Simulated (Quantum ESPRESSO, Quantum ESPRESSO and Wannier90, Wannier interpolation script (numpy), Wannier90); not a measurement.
## Spin Hall response of HfC

How well does HfC turn a charge current into a spin current?

Method: PBE, plane waves, spinors with spin–orbit coupling; Wannier interpolation, in Quantum ESPRESSO and Wannier90.

### 1. The structure

The structure is cubic, space group Fm-3m (No. 225). Conventional cell: a = 4.634 Å, b = 4.634 Å, c = 4.634 Å, α = 90.00°, β = 90.00°, γ = 90.00°. Hf has 6 C at 2.32 Å nearest. C has 6 Hf at 2.32 Å nearest. Farther neighbours are not listed.

The cell is taken from the Materials Project. The cell comes from a database of computed structures and need not be a phase that has been made.

### 2. The state with spin–orbit coupling

A spin Hall current needs spin–orbit coupling here, so the states are spinors from the start. The run fixes the density and the energy scale for the windows of the Wannier step.

scf.in

```
&control
  calculation = 'scf', prefix = 'w', outdir = './tmp', pseudo_dir = './pseudo'
/
&system
  ibrav = 0, nat = 2, ntyp = 2
  ecutwfc = 70
  occupations = 'smearing', smearing = 'fd', degauss = 0.003675
  nbnd = 37
  noncolin = .true., lspinorb = .true.
/
&electrons
  conv_thr = 1e-09, mixing_beta = 0.4, mixing_mode = 'plain', electron_maxstep = 100
/
CELL_PARAMETERS angstrom
 0.00000000 2.31713884 2.31713884
 2.31713884 0.00000000 2.31713884
 2.31713884 2.31713884 0.00000000
ATOMIC_SPECIES
 Hf 1.0 Hf.upf
 C 1.0 C.upf
ATOMIC_POSITIONS crystal
 Hf 0.00000000 0.00000000 0.00000000
 C 0.50000000 0.50000000 0.50000000
K_POINTS automatic
 8 8 8 0 0 0
```

Run with:

```
$ OMP_NUM_THREADS=1 mpirun -n 4 pw.x -nk 4 -in scf.in > scf.out
```

Log:

```text
[excerpt: banner, timings and solver notes left out]
Program PWSCF v.7.5 starts
     bravais-lattice index     =            0
     lattice parameter (alat)  =       6.1925  a.u.
     unit-cell volume          =     167.9124 (a.u.)^3
     number of atoms/cell      =            2
     number of atomic types    =            2
     number of electrons       =        16.00
     number of Kohn-Sham states=           37
     kinetic-energy cutoff     =      70.0000  Ry
     charge density cutoff     =     280.0000  Ry
     scf convergence threshold =      1.0E-09
     mixing beta               =       0.4000
     number of iterations used =            8  plain     mixing
     Exchange-correlation= PBE
                           (   1   4   3   4   0   0   0)
     Non magnetic calculation with spin-orbit
     celldm(1)=   6.192499  celldm(2)=   0.000000  celldm(3)=   0.000000
     celldm(4)=   0.000000  celldm(5)=   0.000000  celldm(6)=   0.000000
     crystal axes: (cart. coord. in units of alat)
               a(1) = (   0.000000   0.707107   0.707107 )
               a(2) = (   0.707107   0.000000   0.707107 )
               a(3) = (   0.707107   0.707107   0.000000 )
     reciprocal axes: (cart. coord. in units 2 pi/alat)
               b(1) = ( -0.707107  0.707107  0.707107 )
               b(2) = (  0.707107 -0.707107  0.707107 )
               b(3) = (  0.707107  0.707107 -0.707107 )
     PseudoPot. # 1 for Hf read from file:
     ./pseudo/Hf.upf
     Pseudo is Norm-conserving + core correction, Zval = 12.0
     Generated using ONCVPSP code by D. R. Hamann
     PseudoPot. # 2 for C  read from file:
     ./pseudo/C.upf
     Pseudo is Norm-conserving + core correction, Zval =  4.0
     Generated using ONCVPSP code by D. R. Hamann
     atomic species   valence    mass     pseudopotential
     Hf               12.00     1.00000     Hf( 1.00)
     C                 4.00     1.00000     C ( 1.00)
     48 Sym. Ops., with inversion, found
   Cartesian axes
     site n.     atom                  positions (alat units)
         1        Hf     tau(   1) = (   0.0000000   0.0000000   0.0000000  )
         2        C      tau(   2) = (   0.7071068   0.7071068   0.7071068  )
     number of k points=    29  Fermi-Dirac smearing, width (Ry)=  0.0037
                       cart. coord. in units 2pi/alat
        k(    1) = (   0.0000000   0.0000000   0.0000000), wk =   0.0019531
        k(    2) = (   0.0883883   0.0883883  -0.0883883), wk =   0.0156250
[... cut ...]
     5.8893   5.8893  11.8594  11.8594  12.8722  12.8722  13.5181  13.5181
    17.9985  17.9985  20.5700  20.5700  22.2066  22.2066  23.3758  23.3758
    24.4972  24.4972  27.5759  27.5759  28.7779  28.7779  30.7596  30.7596
    32.6413  32.6413  36.7701  36.7701  37.0472
          k = 0.0000-0.3536 0.5303 (  1655 PWs)   bands (ev):
   -45.2154 -45.2154 -19.6623 -19.6623 -12.2058 -12.2058 -11.9576 -11.9576
     6.1188   6.1188  11.2965  11.2965  12.8271  12.8271  13.2741  13.2741
    19.3602  19.3602  19.5880  19.5880  21.9188  21.9188  23.0807  23.0807
    25.3623  25.3623  28.1651  28.1651  29.0428  29.0428  29.6835  29.6835
    32.8160  32.8160  36.0260  36.0260  37.5447
          k =-0.7071 0.1768-0.0000 (  1662 PWs)   bands (ev):
   -45.2112 -45.2112 -19.6766 -19.6766 -12.2307 -12.2307 -11.9851 -11.9851
     5.4615   5.4615  12.7190  12.7190  13.3504  13.3504  13.9001  13.9001
    16.8718  16.8718  21.5289  21.5289  22.0926  22.0926  22.5335  22.5335
    24.4415  24.4415  26.1783  26.1783  28.4406  28.4406  32.1888  32.1888
    33.7440  33.7440  36.2662  36.2662  37.0149
          k =-0.7071 0.3536 0.0000 (  1648 PWs)   bands (ev):
   -45.2112 -45.2112 -19.6766 -19.6766 -12.1867 -12.1867 -12.0401 -12.0401
     5.8769   5.8769  12.5693  12.5693  12.5802  12.5802  13.1475  13.1475
    19.2727  19.2727  19.3363  19.3363  22.4254  22.4254  22.8080  22.8080
    24.0672  24.0672  28.9465  28.9465  29.7408  29.7408  30.1365  30.1365
    32.3435  32.3435  36.5257  36.6117  36.6213
     the Fermi energy is    15.5414 ev
!    total energy              =    -125.25436521 Ry
     estimated scf accuracy    <          1.7E-10 Ry
     smearing contrib. (-TS)   =      -0.00014531 Ry
     internal energy E=F+TS    =    -125.25421990 Ry
     The total energy is F=E-TS. E is the sum of the following terms:
     one-electron contribution =      -9.65613333 Ry
     hartree contribution      =      13.08745731 Ry
     xc contribution           =     -32.97434826 Ry
     ewald contribution        =     -95.71119562 Ry
     convergence has been achieved in  10 iterations
     XML data file, charge density, pseudopotentials, collected wavefunctions
     Called by init_run:
     Called by electrons:
     Called by c_bands:
     Called by *egterg:
     Called by h_psi:
                                        0.00s GPU  (     341 calls)
     General routines
     Parallel routines
=------------------------------------------------------------------------------=
   JOB DONE.
=------------------------------------------------------------------------------=
=------------------------------------------------------------------------------=
   JOB DONE.
=------------------------------------------------------------------------------=
```

Run time: 22 s. Hardware: 4 MPI ranks of Arm Neoverse V1, shared host; 87 s of CPU time.

Numbers from this step:

* Fermi energy: 15.54 eV

The run, held to time reversal, converged; its Fermi energy lies at 15.54 eV on this program's zero.

### 3. Reference path

A path that lies mostly off the mesh serves as the test of the interpolation.

bands.in

```
&control
  calculation = 'bands', prefix = 'w', outdir = './tmp', pseudo_dir = './pseudo', verbosity = 'low'
/
&system
  ibrav = 0, nat = 2, ntyp = 2
  ecutwfc = 70
  occupations = 'smearing', smearing = 'fd', degauss = 0.003675
  nbnd = 37
  noncolin = .true., lspinorb = .true.
/
&electrons
  conv_thr = 1e-09, mixing_beta = 0.4, mixing_mode = 'plain', electron_maxstep = 100, diago_full_acc = .true.
/
CELL_PARAMETERS angstrom
 0.00000000 2.31713884 2.31713884
 2.31713884 0.00000000 2.31713884
 2.31713884 2.31713884 0.00000000
ATOMIC_SPECIES
 Hf 1.0 Hf.upf
 C 1.0 C.upf
ATOMIC_POSITIONS crystal
 Hf 0.00000000 0.00000000 0.00000000
 C 0.50000000 0.50000000 0.50000000
K_POINTS crystal_b
6
 0.00000000 0.00000000 0.00000000 10
 0.50000000 0.00000000 0.50000000 10
 0.62500000 0.25000000 0.62500000 10
 0.37500000 0.37500000 0.75000000 10
 0.00000000 0.00000000 0.00000000 10
 0.50000000 0.50000000 0.50000000 10
```

Run with:

```
$ OMP_NUM_THREADS=1 mpirun -n 4 pw.x -nk 4 -in bands.in > bands.out
```

Log:

```text
[excerpt: banner, timings and solver notes left out]
[banner, memory and clock lines left out]
     bravais-lattice index     =            0
     lattice parameter (alat)  =       6.1925  a.u.
     unit-cell volume          =     167.9124 (a.u.)^3
     number of atoms/cell      =            2
     number of atomic types    =            2
     number of electrons       =        16.00
     number of Kohn-Sham states=           37
     kinetic-energy cutoff     =      70.0000  Ry
     charge density cutoff     =     280.0000  Ry
     Exchange-correlation= PBE
[...]
30.3277  30.3277  37.8412  37.8412  38.8353
          k = 0.3536 0.3536 0.3536 (  1676 PWs)   bands (ev):
   -45.2256 -45.2256 -19.6299 -19.6299 -12.2676 -12.2676 -11.7288 -11.7288
     7.0395   7.0395   9.4047   9.4047  12.5160  12.5160  12.6009  12.6009
    20.9416  20.9416  20.9577  20.9577  21.5416  21.5416  22.1511  22.1511
    27.1448  27.1448  27.1575  27.1575  28.5525  28.5525  29.2766  29.2766
    30.4308  30.4308  38.4380  38.4380  39.0487
     XML data file, pseudopotentials, collected wavefunctions
                                        0.00s GPU  (     593 calls)
                                        0.00s GPU  (     593 calls)
```

The job ended after 26 s (4 MPI ranks; 1.8 min of CPU time).

### 4. States on the Wannier mesh

This interface needs every point of a uniform mesh, without symmetry, and many empty states for the outer window.

nscf.in

```
&control
  calculation = 'nscf', prefix = 'w', outdir = './tmp', pseudo_dir = './pseudo', verbosity = 'low'
/
&system
  ibrav = 0, nat = 2, ntyp = 2
  ecutwfc = 70
  occupations = 'smearing', smearing = 'fd', degauss = 0.003675
  nbnd = 62
  noncolin = .true., lspinorb = .true.
  nosym = .true., noinv = .true.
/
&electrons
  conv_thr = 1e-09, mixing_beta = 0.4, mixing_mode = 'plain', electron_maxstep = 100, diago_full_acc = .true.
/
CELL_PARAMETERS angstrom
 0.00000000 2.31713884 2.31713884
 2.31713884 0.00000000 2.31713884
 2.31713884 2.31713884 0.00000000
ATOMIC_SPECIES
 Hf 1.0 Hf.upf
 C 1.0 C.upf
ATOMIC_POSITIONS crystal
 Hf 0.00000000 0.00000000 0.00000000
 C 0.50000000 0.50000000 0.50000000
K_POINTS crystal
125
 0.0000000000 0.0000000000 0.0000000000 0.00800000
 0.0000000000 0.0000000000 0.2000000000 0.00800000
 0.0000000000 0.0000000000 0.4000000000 0.00800000
 ... (the rest of the uniform mesh)
```

Run with:

```
$ OMP_NUM_THREADS=1 mpirun -n 4 pw.x -nk 4 -in nscf.in > nscf.out
```

Log:

```text
[excerpt: banner, timings and solver notes left out]
[banner, memory and clock lines left out]
     bravais-lattice index     =            0
     lattice parameter (alat)  =       6.1925  a.u.
     unit-cell volume          =     167.9124 (a.u.)^3
     number of atoms/cell      =            2
     number of atomic types    =            2
     number of electrons       =        16.00
     number of Kohn-Sham states=           62
     kinetic-energy cutoff     =      70.0000  Ry
     charge density cutoff     =     280.0000  Ry
[...]
Dense  grid:    13323 G-vectors     FFT dimensions: (  36,  36,  36)
     The potential is recalculated from file :
     ./tmp/w.save/charge-density
     Starting wfcs are   28 randomized atomic wfcs +   34 random wfcs
     Band Structure Calculation
     End of band structure calculation
     Number of k-points >= 100: set verbosity='high' to print the bands.
     the Fermi energy is    15.5277 ev
     (compare with:    15.5414 eV, computed in scf)
     XML data file, pseudopotentials, collected wavefunctions
                                        0.00s GPU  (    1437 calls)
                                        0.00s GPU  (    1437 calls)
```

Run time: 2.1 min. Hardware: 4 MPI ranks.

### 5. Overlaps, projections and spin matrices

Overlaps between neighbouring points give spreads and the position operator; the spin matrices serve the spin current.

pw2wan.in

```
&inputpp
  outdir = './tmp', prefix = 'w', seedname = 'w'
  write_mmn = .true., write_amn = .true., write_spn = .true., spn_formatted = .true.
/
```

Run with:

```
$ OMP_NUM_THREADS=1 mpirun -n 4 pw2wannier90.x -in pw2wan.in > pw2wannier90.out
```

Log:

```text
[excerpt: banner, timings and solver notes left out]
[banner, memory and clock lines left out]
     Reading nscf_save data
     ./tmp/w.save/
     IMPORTANT: XC functional enforced from input :
     Exchange-correlation= PBE
                           (   1   4   3   4   0   0   0)
     Any further DFT definition will be discarded
     Please, verify this is what you really want
     Reading collected, re-writing distributed wavefunctions
      Spin CASE ( non-collinear )
  Wannier mode is: standalone
  -----------------
  *** Reading nnkp
  -----------------
[...]
0.000000    0.000000    0.000000  1  1  1    1.000000
[... cut ...]
  *** Compute  A projections
  Number of local k points =      125
  AMN calculated
  ---------------
  *** Compute  M
  ---------------
  Number of local k points =      125
  MMN calculated
  ------------------
  *** Compute  Spin
  ------------------
  Number of local k points =      125
  SPIN calculated
  *** Orbital terms are not computed
  *** SHC terms are not computed
  ----------------
  *** Write bands
  ----------------
  *** Plot info is not printed
  *** Parity info is not printed
  ------------
  *** Stop pp
  ------------
     Internal routines:
     Internal routines:
```

Wall time 29 s (4 MPI ranks).

### 6. Wannier90

The subspace is chosen for smoothness across the zone with the frozen states kept; with no localisation steps the functions are the projections of the trial orbitals on that subspace.

w.win

```
num_wann = 26
num_bands = 54
exclude_bands = 1-8
dis_win_max = 56.07
dis_froz_max = 18.54
dis_num_iter = 40
dis_conv_tol = 1e-7
dis_mix_ratio = 0.8
num_iter = 0
conv_tol = 1e-6
conv_window = 4
num_print_cycles = 50
guiding_centres = true
spinors = true
spn_formatted = true
write_u_matrices = true
begin projections
f=0.000000,0.000000,0.000000:s;p;d
f=0.500000,0.500000,0.500000:s;p
end projections
begin unit_cell_cart
ang
 0.00000000 2.31713884 2.31713884
 2.31713884 0.00000000 2.31713884
 2.31713884 2.31713884 0.00000000
end unit_cell_cart
begin atoms_frac
Hf 0.00000000 0.00000000 0.00000000
C 0.50000000 0.50000000 0.50000000
end atoms_frac
mp_grid = 5 5 5
begin kpoints
 0.0000000000 0.0000000000 0.0000000000
 0.0000000000 0.0000000000 0.2000000000
 0.0000000000 0.0000000000 0.4000000000
 ... (the rest of the uniform mesh)
end kpoints
```

Run with:

```
$ OMP_NUM_THREADS=1 mpirun -n 4 wannier90.x w > wannier90.out
```

Log:

```text
[excerpt: banners, tables of k-points and intermediate centres left out]
                                    SYSTEM
                                    ------
                              Lattice Vectors (Ang)
                    a_1     0.000000   2.317139   2.317139
                    a_2     2.317139   0.000000   2.317139
                    a_3     2.317139   2.317139   0.000000
                   Unit Cell Volume:      24.88205  (Ang^3)
                        Reciprocal-Space Vectors (Ang^-1)
                    b_1    -1.355807   1.355807   1.355807
                    b_2     1.355807  -1.355807   1.355807
                    b_3     1.355807   1.355807  -1.355807
 *----------------------------------------------------------------------------*
 |   Site       Fractional Coordinate          Cartesian Coordinate (Ang)     |
 +----------------------------------------------------------------------------+
 | hf   1   0.00000   0.00000   0.00000   |    0.00000   0.00000   0.00000    |
 | c    1   0.50000   0.50000   0.50000   |    2.31714   2.31714   2.31714    |
 *----------------------------------------------------------------------------*
                                ------------
                                K-POINT GRID
[... cut ...]
  WF centre and spread    8  ( -0.000000, -0.000000,  0.000000 )     2.47416172
  WF centre and spread    9  ( -0.000000,  0.000000, -0.000000 )     1.05052755
  WF centre and spread   10  (  0.000000,  0.000000, -0.000000 )     1.05052755
  WF centre and spread   11  (  0.000000, -0.000000,  0.000000 )     1.43852791
  WF centre and spread   12  (  0.000000, -0.000000,  0.000000 )     1.43852791
  WF centre and spread   13  ( -0.000000,  0.000000, -0.000000 )     1.43852791
  WF centre and spread   14  ( -0.000000, -0.000000,  0.000000 )     1.43852791
  WF centre and spread   15  (  0.000000,  0.000000, -0.000000 )     1.05052765
  WF centre and spread   16  ( -0.000000,  0.000000,  0.000000 )     1.05052765
  WF centre and spread   17  ( -0.000000,  0.000000,  0.000000 )     1.43853129
  WF centre and spread   18  (  0.000000, -0.000000, -0.000000 )     1.43853129
  WF centre and spread   19  (  2.317139,  2.317139,  2.317139 )     0.74644992
  WF centre and spread   20  (  2.317139,  2.317139,  2.317139 )     0.74644992
  WF centre and spread   21  (  2.317139,  2.317139,  2.317139 )     0.71045417
  WF centre and spread   22  (  2.317139,  2.317139,  2.317139 )     0.71045417
  WF centre and spread   23  (  2.317139,  2.317139,  2.317139 )     0.71045425
  WF centre and spread   24  (  2.317139,  2.317139,  2.317139 )     0.71045425
  WF centre and spread   25  (  2.317139,  2.317139,  2.317139 )     0.71045425
  WF centre and spread   26  (  2.317139,  2.317139,  2.317139 )     0.71045425
  Sum of centres and spreads ( 18.537111, 18.537111, 18.537111 )    38.05463764
         Spreads (Ang^2)       Omega I      =    21.385474762
        ================       Omega D      =     0.001195489
                               Omega OD     =    16.667967385
    Final Spread (Ang^2)       Omega Total  =    38.054637637
 Writing checkpoint file w.chk... done
 *---------------------------------------------------------------------------*
 |                               PLOTTING                                    |
 *---------------------------------------------------------------------------*
 *===========================================================================*
 *===========================================================================*
 All done: wannier90 exiting
```

Wannier90's subspace iteration was stopped at its cap, which is common practice; the check of the interpolation is the first test of the model.

Read from the output:

```
gauge-invariant spread : 21.39 Å²
diagonal spread        : 0.001195 Å²
off-diagonal spread    : 16.67 Å²
total spread           : 38.05 Å²
```

(Part 1 of 2 ends here.)

[Logs and program files are shortened in this print: banners, set-up blocks, solver, clock and traceback lines can be left out without a mark of their own.]

[Logs are printed without paths, hosts, clocks, repeated set-up lines and the standing remarks that a program may print on its own settings, such as how far it seeks lower states.]

[Hosts, paths, dates, database ids (printed as entryN), source tags and the programs' standing remarks are cut or masked in the printed files.]

[Where a cell is said to come from a database of computed structures, the database is the Materials Project.]

[Lattice constants of own cells that a recipe calls measured were typed without a cited source.]
